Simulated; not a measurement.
# Bands by layer and vacuum level of monolayer T-CdI2, part 2 of 4

Aim: the bands that angle-resolved photoemission would see on monolayer T-CdI2, and the vacuum level.

DFT, PBEsol, plane-wave PAW, default files, scalar-relativistic (the session's first sound run).

So far, gap on the k-mesh (eV): step 2 (relaxation) 2.57.

## Step 3: Layer-resolved bands, DOS and potential

The main run: bands along the zone's path, the projected DOS and the planar potential.

input.yaml

```yaml
crystal:
  lattice:
    - [4.3463284613, 3.0e-10, 0.0]
    - [-2.1731642309, 3.7640308606, 0.0]
    - [0.0, 0.0, 18.4438929012]
  atoms:
    - { symbol: I, position: [0.3333333333, 0.6666666667, 0.5890638385] }
    - { symbol: Cd, position: [0.0, 0.0, 0.4999910077] }
    - { symbol: I, position: [0.6666666667, 0.3333333333, 0.4109258108] }
kpoints:
  mp_grid: { grid: [6, 6, 1] }
scf:
  occupations: { method: fermi_dirac, width: 0.02 }
  n_extra_bands: 8
hamiltonian:
  xc: pbesol
  pseudopotentials: { kind: paw }
output:
  forces: true
  write_potential: true
  volumetric_format: []
  efg: { contact_densities: true }
  dos:
    projected: true
    de: 0.05
    e_range: [-30, 12]
    method: { smearing: { sigma: 0.12, scheme: gaussian } }
  eigenstates:
    kpoints:
      - [0.33333333, 0.33333333, 0.0]
      - [0.31666667, 0.31666667, 0.0]
      - [0.3, 0.3, 0.0]
      - [0.28333333, 0.28333333, 0.0]
      - [0.26666667, 0.26666667, 0.0]
      - [0.25, 0.25, 0.0]
      # [... 40 more points ...]
      - [0.36666667, 0.26666667, 0.0]
      - [0.35, 0.3, 0.0]
    e_range: [-8.0, 6.0]
    unfold:
      supercell_matrix: [[1, 0, 0], [0, 1, 0], [0, 0, 1]]
      layers:
        axis: 3
        edges: [0.189765, 0.429974, 0.45331, 0.54669, 0.570026, 0.810235]
```

Command:

```bash
dft run input.yaml --threads 2 --pin off --max-ram 4096MiB --backend cpu --events-out ev --progress --plain --runs-dir out
```

Numbers of over 12 decimals in the logs are rounded to 6 here.

Log:

```text
Warning: the atoms were moved onto the symmetric positions of the space group found under crystal.symmetry.tolerance 1.0e-5 (fractional; no operation is sought that the atoms, as they stand in a round, miss by more than twice it, and no atom is moved by as much as it), and the run uses the moved positions. Before a round's move an operation carried an atom to 9.39e-5 Å from where it should land, the largest such dist [...]
[...]
Cd, I: output.efg is read without spin–orbit coupling, which moves field gradients at and beside such atoms by some per cent and up to a factor of two; PAW files take it under magnetization.noncollinear and magnetization.spin_orbit
[...]
Crystal: 3 atoms, lattice volume = 301.737 Å³
Basis set: ecut = 420 eV, 5935 PW (Γ), exchange–correlation on 60×60×250 points (8 copies of the dense FFT grid, shifted against one another)
Bands: 35, of which v1, the nominal top of the filled ones, is band 27 counted from 1 (26 counted from 0)
Symmetry: 12 space group operations
[...]
k-points: 7 of 36
[...]
SCF iter   1: F=—  HF=-23050.269932 eV  |F-HF|=—  |Δ(HF+E_count)|=         —  Δρ=2.04e-3  dr2=1.77e-2  ethr=1.77e-3  ⟨swp⟩=12.6  Hψ=1402  notcnv=0
[...]
SCF iter   8: F=-23050.265708 eV  HF=-23050.265708 eV  |F-HF|=1.85e-9  |Δ(HF+E_count)|=   1.17e-8  Δρ=4.58e-7  dr2=1.98e-9  ethr=6.49e-12  ⟨swp⟩=10.1  Hψ=1430  notcnv=0
SCF 1 converged in 8 iterations: F = -23050.265708 eV  dr2 = 1.98e-9
[...]
NSCF: frozen V_eff on 48 k-points
SCF converged after 8 iterations
an eigenvalue changed by more than its tolerance at an iteration that met the thresholds in force, so the SCF went on 2 times, its first undamped step at iteration 7: the last check found none over its tolerance
Free energy (F): -23050.265708 eV
[...]
Internal energy: -23050.265708 eV  (E = F + TS)
E sigma→0 (E₀):  -23050.265708 eV
Fermi energy:    -0.785192 eV
[...]
--- Forces (eV/Å), atoms counted from 1 ---
  atom   1  I      0.00000000     0.00000000     0.01589780
  atom   2  Cd     0.00000000    -0.00000000     0.00000000
  atom   3  I      0.00000000    -0.00000000    -0.01589780
  max |Σ_I F_I| component: 2.31e-18 eV/Å
--- PAW observables at the nuclei: V_zz in 10²¹ V/m², potentials from the cell's mean, atoms counted from 1 ---
  atom   1  I  V_zz =   -12.820049   η = 0.0000   by run symmetry: allowed
            electrostatic potential = -8878.981389 V   contact ρ = 1601686.884089 e/Å³
  atom   2  Cd V_zz =    +1.036660   η = 0.0000   by run symmetry: allowed
            electrostatic potential = -7694.668483 V   contact ρ = 1034361.713338 e/Å³
  atom   3  I  V_zz =   -12.820049   η = 0.0000   by run symmetry: allowed
            electrostatic potential = -8878.981389 V   contact ρ = 1601686.884089 e/Å³
--- Band table (eV; the first three rows and the last of 7) ---
  k-point 0: bands = [... 23 lower, -2.3944, -2.3944, -2.1172, -2.1172, 0.7248, 2.2807, 4.0403, 4.0403, ... 4 higher]
  k-point 1: bands = [... 23 lower, -2.7503, -2.6885, -2.5277, -2.0793, 1.2201, 2.9425, 3.7016, 4.2695, ... 4 higher]
  k-point 2: bands = [... 23 lower, -3.3138, -3.2471, -2.3860, -2.1509, 0.8452, 3.1509, 4.3132, 4.9405, ... 4 higher]
  k-point 6: bands = [... 23 lower, -4.3036, -3.8923, -2.4664, -2.4664, 1.2295, 4.3746, 4.3746, 5.5740, ... 4 higher]
```

Elapsed: 12 s, on 2 threads of Arm Neoverse V2, shared host; peak memory 0.62 GiB.

The column dr2 measures how far the density is from self-consistency, as an energy; F and HF (Harris–Foulkes) agree once it is small.

This step gave:

```yaml
free_energy: -23050.2657 eV
symmetry_operations: 12
zero_of_energy: valence-band maximum
share_of_occupied_states_in_no_projected_shell: 0.0093 of the occupied states in the window
```

A(k,E), total over k along the path and E. Zero: valence-band maximum.

Ten even steps from '_' (0.0 eV⁻¹) to '@' (5.4 eV⁻¹), each cell a mean:
```
::::::::--====----==**@@@@@@##++==--::::::........__::----::
__________..::====--::......::::..__........____..::..______
________________..::..______..::::::::......::::..__________
____________________..::::::..______________________________
____________________________________________________________
::::::::::::::::::::::..__..::::::::::..____________..::::::
______________________..::..____________::::::::::::________
____________________________________________________________
____________________________________________________________
____________________________________________________________
__________________....::::::::................______________
======----==++**####%%@@@@@@@@##++================++========
____..::------::--++==......--==++++++--::..........________
..::::::..::--==--______________::::..::--==========--::::..
**++======--::______________________::::..__________::--==**
........________________________________..::::::::::::::....
______..::::::::::::::......::::::::::::....________________
::::::..________________________________....::::::::::::::::
____________________________________________________________
____________________________________________________________
____________________________________________________________
____________________________________________________________
```
Columns: k along the path (Å⁻¹) from 0 to 2.28; rows upwards: E (eV) from -6.41 to 6.38.

A(k,E), top over k along the path and E. Zero: valence-band maximum.

Values in eV⁻¹, 12 rows by 16 columns, each cell a mean:
```
0.21 0.26 0.40 0.58 0.58 0.64 0.74 0.71 0.55 0.36 0.25 0.22 0.16 0.24 0.31 0.22
0.01 0.02 0.02 0.04 0.15 0.25 0.20 0.23 0.24 0.22 0.21 0.21 0.22 0.09 0.02 0.01
0.17 0.16 0.16 0.17 0.16 0.08 0.08 0.06 0.13 0.12 0.04 0.02 0.02 0.02 0.07 0.17
0.07 0.07 0.06 0.04 0.04 0.14 0.18 0.17 0.08 0.09 0.18 0.20 0.20 0.20 0.16 0.07
0.01 0.01 0.01 0.01 0.02 0.02 0.03 0.02 0.02 0.02 0.02 0.02 0.02 0.02 0.01 0.01
0.04 0.06 0.07 0.07 0.10 0.20 0.31 0.26 0.21 0.18 0.15 0.12 0.11 0.07 0.05 0.04
0.53 0.53 0.67 0.80 0.94 1.18 1.11 1.15 1.04 0.85 0.59 0.53 0.53 0.55 0.54 0.53
0.44 0.50 0.47 0.50 0.39 0.07 0.04 0.05 0.19 0.37 0.49 0.48 0.48 0.49 0.50 0.45
0.37 0.30 0.20 0.13 0.18 0.19 0.19 0.19 0.18 0.16 0.21 0.26 0.27 0.27 0.29 0.36
0.18 0.18 0.17 0.11 0.05 0.03 0.03 0.03 0.04 0.07 0.16 0.19 0.20 0.19 0.18 0.18
0.01 0.01 0.01 0.01 0.01 0.01 0.01 0.01 0.01 0.01 0.01 0.01 0.01 0.01 0.01 0.01
0.00 0.00 0.00 0.00 0.00 0.00 0.00 0.00 0.00 0.00 0.00 0.00 0.00 0.00 0.00 0.00
```
Columns: k along the path (Å⁻¹) from 0 to 2.28; rows upwards: E (eV) from -6.41 to 6.38.

A(k,E), middle over k along the path and E. Zero: valence-band maximum.

Ten even steps from '0' (0.00 eV⁻¹) to '9' (1.46 eV⁻¹), each cell a mean:
```
344445422369996422222111113543
000011344331113310011100121000
000000001210001222211111100000
000000000012221000000000000000
000000000000000000000000000000
333333333331012333321000012333
000000000002220000012333321000
000000000000000000000000000000
000000000000000000000000000000
000000000000000000000000000000
000000000011111000000000000000
433323344456565433333333333334
001122112421112333321111100000
011112342000000022123344443210
554443100000000000221000002345
111100000111111100001222222211
111123333333333333332100000011
222210000000000000001233333322
000000000000000000000000000000
000000000000000000000000000000
000000000000000000000000000000
000000000000000000000000000000
```
Columns: k along the path (Å⁻¹) from 0 to 2.28; rows upwards: E (eV) from -6.41 to 6.38.

Peaks of A(k,E) at the labelled points: for each region the eleven nearest the zero at most, each over 6 % of that point's highest, and the highest may be left out; weight and spread sum the levels within three half widths or 0.3 eV, so near peaks share levels. Peaks of the spectral function, the first 40 of 56 rows:

```tsv
point	weight on	E (eV)	A (1/eV)	weight near the peak	rms spread of levels (eV)
K	total	-3.63	3.204	1	0
K	total	-2.23	6.578	2	0
K	total	-1.81	3.554	1	0
K	total	-0.39	6.406	2	0
K	total	3.31	3.189	1	0
K	top	-3.63	0.66	0.205	0
K	top	-2.23	1.793	0.541	0
K	top	-1.81	1.206	0.348	0
K	top	-0.39	2.011	0.628	0
K	top	3.31	0.833	0.261	0
K	middle	-3.63	1.195	0.375	0
K	middle	-2.23	1.924	0.596	0
K	middle	-1.83	0.436	0.1	0
K	middle	-0.39	1.453	0.454	0
K	middle	3.31	1.178	0.37	0
Γ	total	-3.03	3.199	1	0
Γ	total	-0.53	4.47	3	0.11
Γ	total	-0.31	7.567	5	0.194
Γ	total	-0.05	7.232	4	0.139
Γ	total	2.79	3.196	1	0
Γ	total	4.35	3.237	1	0
Γ	total	6.13	11.45	4	0.038
Γ	top	-3.03	0.758	0.236	0
Γ	top	-0.53	1.367	0.966	0.107
Γ	top	-0.31	2.527	1.637	0.19
Γ	top	-0.05	2.422	1.346	0.139
Γ	top	2.79	0.673	0.21	0
Γ	top	4.35	0.851	0.263	0
Γ	top	6.15	2.525	0.926	0.043
Γ	middle	-3.03	1.347	0.423	0
Γ	middle	-0.55	0.983	0.513	0.117
Γ	middle	-0.33	1.054	0.815	0.211
Γ	middle	-0.05	1.091	0.56	0.138
Γ	middle	2.79	1.159	0.365	0
Γ	middle	4.35	0.764	0.235	0
Γ	middle	6.11	3.366	1.085	0.019
M	total	-3.71	3.22	1	0
M	total	-2.71	3.258	1	0
M	total	-1.33	5.237	2	0.048
M	total	-0.25	4.259	2	0.077
```

The DOS has structure finer than the step of the table below, so its rows give means over 1 eV, whole bins alone (the curve runs from -13.6 to 7.37 eV). Peaks (eV: height): total -11.2: 12.2, -7.2: 30.3, 6.5: 8.67, 7.1: 8.61; I 5p -2.4: 3.10, -1.8: 4.64, -1.2: 6.54, -0.4: 7.58; Cd 4d -7.2: 29.7; I 5s -11.2: 11.7; Cd 5s -11.7: 0.223, -3.6: 1.49, 3.1: 1.70.

* holds the states left over by the projection beside any projected weight of its own. DOS against E, zero at the valence-band maximum; means over each step; values in states/eV/cell:

```tsv
E (eV)	total	I 5p	Cd 4d	I 5s	Cd 5s	Cd 5p*
-13	0	0	0	0	0	0
-12	0.718	0.00665	0.00276	0.633	0.0752	7.0e-4
-11	3.28	0.0132	0.0896	3.13	0.0440	0.00555
-10	0	0	0	0	0	0
-9	0	0	0	0	0	0
-8	0.174	0.00502	0.169	4.7e-4	4.0e-5	1.7e-4
-7	9.83	0.155	9.57	0.0869	0.00429	0.00636
-6	0	0	0	0	0	0
-5	0	0	0	0	0	0
-4	0.886	0.517	0.00978	0.0166	0.337	0.00536
-3	1.53	1.06	0.0121	0.0702	0.357	0.0226
-2	2.43	2.30	0.0218	0.00631	0.00758	0.0901
-1	3.51	3.36	0.0341	0.00543	0.00837	0.0982
0	3.65	3.55	0.0804	9.5e-4	0.00196	0.0200
1	0	0	0	0	0	0
2	0.0423	0.0151	7.7e-5	3.5e-4	0.0229	0.00381
3	1.90	0.722	0.00171	0.0379	0.974	0.166
4	0.106	0.0219	3.6e-5	0.00156	0.0279	0.0546
5	0.839	0.0201	5.5e-5	0.00259	0.0212	0.795
6	3.51	0.0824	4.4e-4	0.00288	0.0276	3.40
```

This run's widths, added to any smearing of the DOS itself: Gaussian 0.6 eV, Lorentzian 0.05 eV plus 0.08 an eV of depth. Table of intensity by binding energy, zero at the valence-band maximum; values in % of the maximum within 13 eV:

```tsv
binding energy (eV)	21.2 eV	40.8 eV	400 eV	1486.7 eV	8047.8 eV
-1	1.21	0.296	0.376	0.536	1.56
0	65.4	4.97	8.60	16.6	65.5
1	54.6	3.77	6.86	13.6	55.1
2	40.0	3.01	5.31	10.3	41.2
3	19.6	2.12	3.71	6.59	27.5
4	8.31	2.01	2.79	4.12	14.2
5	0.890	3.09	3.20	3.36	4.22
6	0.380	10.9	11.0	11.1	10.1
7	-	89.1	89.1	89.1	73.3
8	-	26.5	26.6	26.7	23.5
9	-	4.73	5.01	5.30	8.18
10	-	2.09	2.97	3.83	14.9
11	-	2.10	6.54	10.9	67.9
12	-	1.20	3.87	6.49	40.8
13	-	0.554	1.12	1.68	8.95
```

Maxima picked by a test of local sharpness, so broad peaks and shoulders can be missing; peaks within 0.45 eV of a curve's cut are left out. Valence peaks, by row:

```tsv
photon energy (eV)	binding energy (eV)	height (% of the maximum within 13 eV)	main shell	its share (%)
21.2	3.356	19.95	I 5p	98.95
21.2	1.306	57.87	I 5p	99.38
21.2	0.3559	100	I 5p	98.95
40.8	7.206	100	Cd 4d	99.85
40.8	0.3559	7.304	I 5p	73.67
400	11.31	7.384	I 5s	77.41
400	7.206	100	Cd 4d	99.47
400	3.406	4.239	I 5p	51.11
400	0.3559	12.86	I 5p	84.76
1487	11.31	12.53	I 5s	86.07
1487	7.206	100	Cd 4d	98.94
1487	3.406	7.394	I 5p	61.94
1487	1.306	14.32	I 5p	93.59
1487	0.3559	25.05	I 5p	92.02
8048	11.31	80.3	I 5s	97.18
8048	7.206	82.04	Cd 4d	92.59
8048	3.406	31.55	I 5p	61.67
8048	1.306	58.54	I 5p	97.25
8048	0.3559	100	I 5p	97.94
```

From the valence-band maximum. The planar mean, electrostatic potential by z:

```tsv
z (Å)	planar mean, electrostatic potential (eV)
0	6.49
1	6.49
2	6.49
3	6.49
4	6.49
5	6.47
6	6.02
7	0.821
8	-0.707
9	-1.81
10	-1.18
11	0.503
12	4.72
13	6.41
14	6.49
15	6.49
16	6.49
17	6.49
18	6.49
```

Sums over each group's atoms; left-over states aren't shared out by site. Site centres, by row:

```tsv
group	element	shell	occupied states	centre of occupied part (eV)	centre up to the window's top (eV)
layer 1	I	5s	1.975	-11.03	-10.86
layer 1	I	5p	5.487	-1.389	-0.9841
layer 2	Cd	5s	0.8357	-4.577	-0.1378
layer 2	Cd	4d	9.992	-7.144	-7.141
layer 3	I	5s	1.975	-11.03	-10.86
layer 3	I	5p	5.487	-1.389	-0.9841
```

Window up to 7.4 eV. Shell moments, by row:

```tsv
element	shell	occupied states an atom	centre of occupied part (eV)	rms width of occupied part (eV)	centre up to the window's top (eV)	rms width up to the window's top (eV)
I	5s	1.975	-11.03	1.438	-10.86	2.121
I	5p	5.487	-1.389	1.34	-0.9841	1.924
Cd	5s	0.8357	-4.577	2.891	-0.1378	4.367
Cd	5p*	0.2489	-1.979	1.91	6.15	1.603
Cd	4d	9.992	-7.144	0.886	-7.141	0.9073
```

The spectra weight each projected shell by its atomic cross section (Dirac–Hartree–Slater) and angular factor, for linear light with the analyser at 54.7° from the polarisation. Broadening, on top of any smearing of the DOS itself: a Gaussian of 0.6 eV and a Lorentzian of 0.05 eV plus 0.08 times the binding energy (full widths), Fermi edge at 77 K. Each atom is damped by exp[−depth/(λ cos θ)], θ = 60° from the normal, λ from the universal curve. Curves are cut 10 eV under the photon energy, above any shell that the free atom's threshold puts out of reach, or at the lower edge of the window: 6.1 eV at 21.2 eV, 13.7 eV at 40.8 eV, 13.7 eV at 400 eV, 13.7 eV at 1486.7 eV and 13.7 eV at 8047.8 eV. A star in tables and legends marks shells that hold the states left over by the projection (0.9 % of the filled ones), a stand-in for orbitals that the files don't project on. Dipole terms alone, which is rough above 3 keV; no background, satellites or final-state effects.

How the area divides among the shells (%):

```tsv
shell	21.2 eV	40.8 eV	400 eV	1486.7 eV	8047.8 eV
I 5s	0.0	0.6	6.3	10.0	32.3
I 5p	99.1	7.0	12.5	22.1	42.0
Cd 5s	0.0	0.1	0.5	0.8	2.5
Cd 4d	0.7	92.3	80.7	67.1	23.1
```

Cross sections used, in Mb an electron:

```tsv
shell	21.2 eV	40.8 eV	400 eV	1486.7 eV	8047.8 eV
I 5s	-	0.050	0.0081	9.6e-4	3.8e-5
I 5p	1.9	0.19	0.0057	7.5e-4	1.8e-5
Cd 5s	0.0084	0.029	0.0032	3.6e-4	1.4e-5
Cd 4d	0.96	3.6	0.043	0.0026	1.1e-5
```

Regions along c: top from 10.5 to 14.9 Å, middle from 8.4 to 10.1 Å.

States with weight above 0.08 nearest the zero at K of the zone, within the window kept, -3.7 to 6.4 eV (levels that the program groups as degenerate share a row):

```tsv
E (eV)	weight, total	weight, top	weight, middle
-3.63	1.00	0.20	0.38
-2.22	2.00	0.54	0.60
-1.81	1.00	0.35	0.10
-0.39	2.00	0.63	0.45
3.31	1.00	0.26	0.37
```

States with weight above 0.08 nearest the zero at Γ of the zone, within the window kept, -3.7 to 6.4 eV (levels that the program groups as degenerate share a row):

```tsv
E (eV)	weight, total	weight, top	weight, middle
-3.03	1.00	0.24	0.42
-0.55	1.00	0.29	0.26
-0.32	2.00	0.67	0.26
-0.04	2.00	0.67	0.30
2.80	1.00	0.21	0.36
4.36	1.00	0.26	0.23
6.12	2.00	0.32	0.98
6.13	1.00	0.25	0.05
6.21	1.00	0.35	0.05
```

States with weight above 0.08 nearest the zero at M of the zone, within the window kept, -3.7 to 6.4 eV (levels that the program groups as degenerate share a row):

```tsv
E (eV)	weight, total	weight, top	weight, middle
-3.71	1.00	0.22	0.37
-2.70	1.00	0.29	0.23
-1.38	1.00	0.29	0.21
-1.28	1.00	0.30	0.27
-0.27	1.00	0.28	0.29
-0.12	1.00	0.36	0.11
2.57	1.00	0.23	0.39
5.17	1.00	0.28	0.24
```

The largest force component on a free atom is 0.016 eV/Å, so the atoms are at rest for these settings too.

[end of part 2 of 4]

[Logs are printed without paths, hosts, clocks, repeated set-up lines and the standing remarks that a program may print on its own settings, such as how far it seeks lower states.]

[Hosts, paths, dates, database ids (printed as entryN), source tags and the programs' standing remarks are cut or masked in the printed files.]

[Maps of the electrostatic potential energy from the program leave out the sawtooth potential of an applied field or a dipole correction, so their vacuum need not be flat; work functions include it.]
